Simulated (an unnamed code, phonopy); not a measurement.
# MgO (Periclase): energy less the reference against volume, fitted and tested on a withheld row

The database entry behind the starting cell differs from later determinations by our own check (about 0.1 % long), so it need not match the best structure at ambient conditions.

System: MgO (Periclase), 1 Mg and 1 O in the cell, space group Fm-3m. From the study “MgO (Periclase, Fm-3m): phonons against volume”.

Method: DFT PBEsol, scalar-relativistic, plane waves, PAW (unnamed code). Settings shared by all rows: cutoff 420 eV.

Computed values, one withheld:

```
volume (Å³/atom)  energy less the reference (meV/atom)
          9.0747                                  4.37
           9.215                                  1.11
          9.3553                                  0.00
          9.4957                                  1.07
           9.636                                  3.97
          9.8231                                     ?
```

What energy less the reference should the row at volume = 9.8231 Å³/atom hold? Fit a suitable law to the other rows.

**Law.** Energy against volume follows the Birch–Murnaghan form, which is a polynomial in the Eulerian strain: second order (which fixes B′ at 4), a parabola in t = (V/9.4957)^(−2/3) − 1. In symbols, E = c0 + c1 t + c2 t², with energy less the reference in meV/atom.

**Fit.** Least squares on 5 rows gives c0 = 1.0459, c1 = -202.588 and c2 = 10133.5.

```
volume (Å³/atom)           t  computed    fit  computed − fit
          9.0747    0.030694      4.37  4.375          -0.005
           9.215    0.020206      1.11  1.090           0.020
          9.3553   0.0099802      0.00  0.033          -0.033
          9.4957           0      1.07  1.046           0.024
           9.636  -0.0097304      3.97  3.977          -0.007
```

The slope vanishes at t = 0.009996, so the minimum lies at V = 9.4957 × (1 + t)^(−3/2) = 9.355 Å³/atom. There B = V d²E/dV² = (4/9)(1 + t)² (d²E/dt²) / V = 157 GPa.

**Prediction.** At volume = 9.8231 Å³/atom, t = -0.022345, so the law predicts 10.632 meV/atom. The computed value is 10.63 meV/atom, within one unit of its last digit of the prediction. The row lies beyond the fitted rows, so this is an extrapolation. The miss is of the size of the rounding of the printed values.

Measured cost of this study's runs, whether or not they are used above (unnamed code, PBEsol, MgO, 2 atoms, cutoff 420 eV), all on 4 threads of Arm Neoverse V2, shared host:

| run | k-mesh | q-mesh | runs | wall time |
| --- | --- | --- | --- | --- |
| SCF | 8×8×8 | – | 1 | 0.73 s |
| cell relaxation | 10×10×10 | – | 1 | 1.1 s |
| cell relaxation | 12×12×12 | – | 1 | 0.96 s |
| DFPT phonons | 12×12×12 | 4×4×4 | 6 | 54 to 70 s each |
| SCF | 12×12×12 | – | 5 | 0.36 to 0.55 s each |

[Logs are printed without paths, hosts, clocks, repeated set-up lines and the standing remarks that a program may print on its own settings, such as how far it seeks lower states.]

[Hosts, paths, dates, database ids (printed as entryN), source tags and the programs' standing remarks are cut or masked in the printed files.]

[A step with changed settings may run another functional than the one named; its input shows which.]
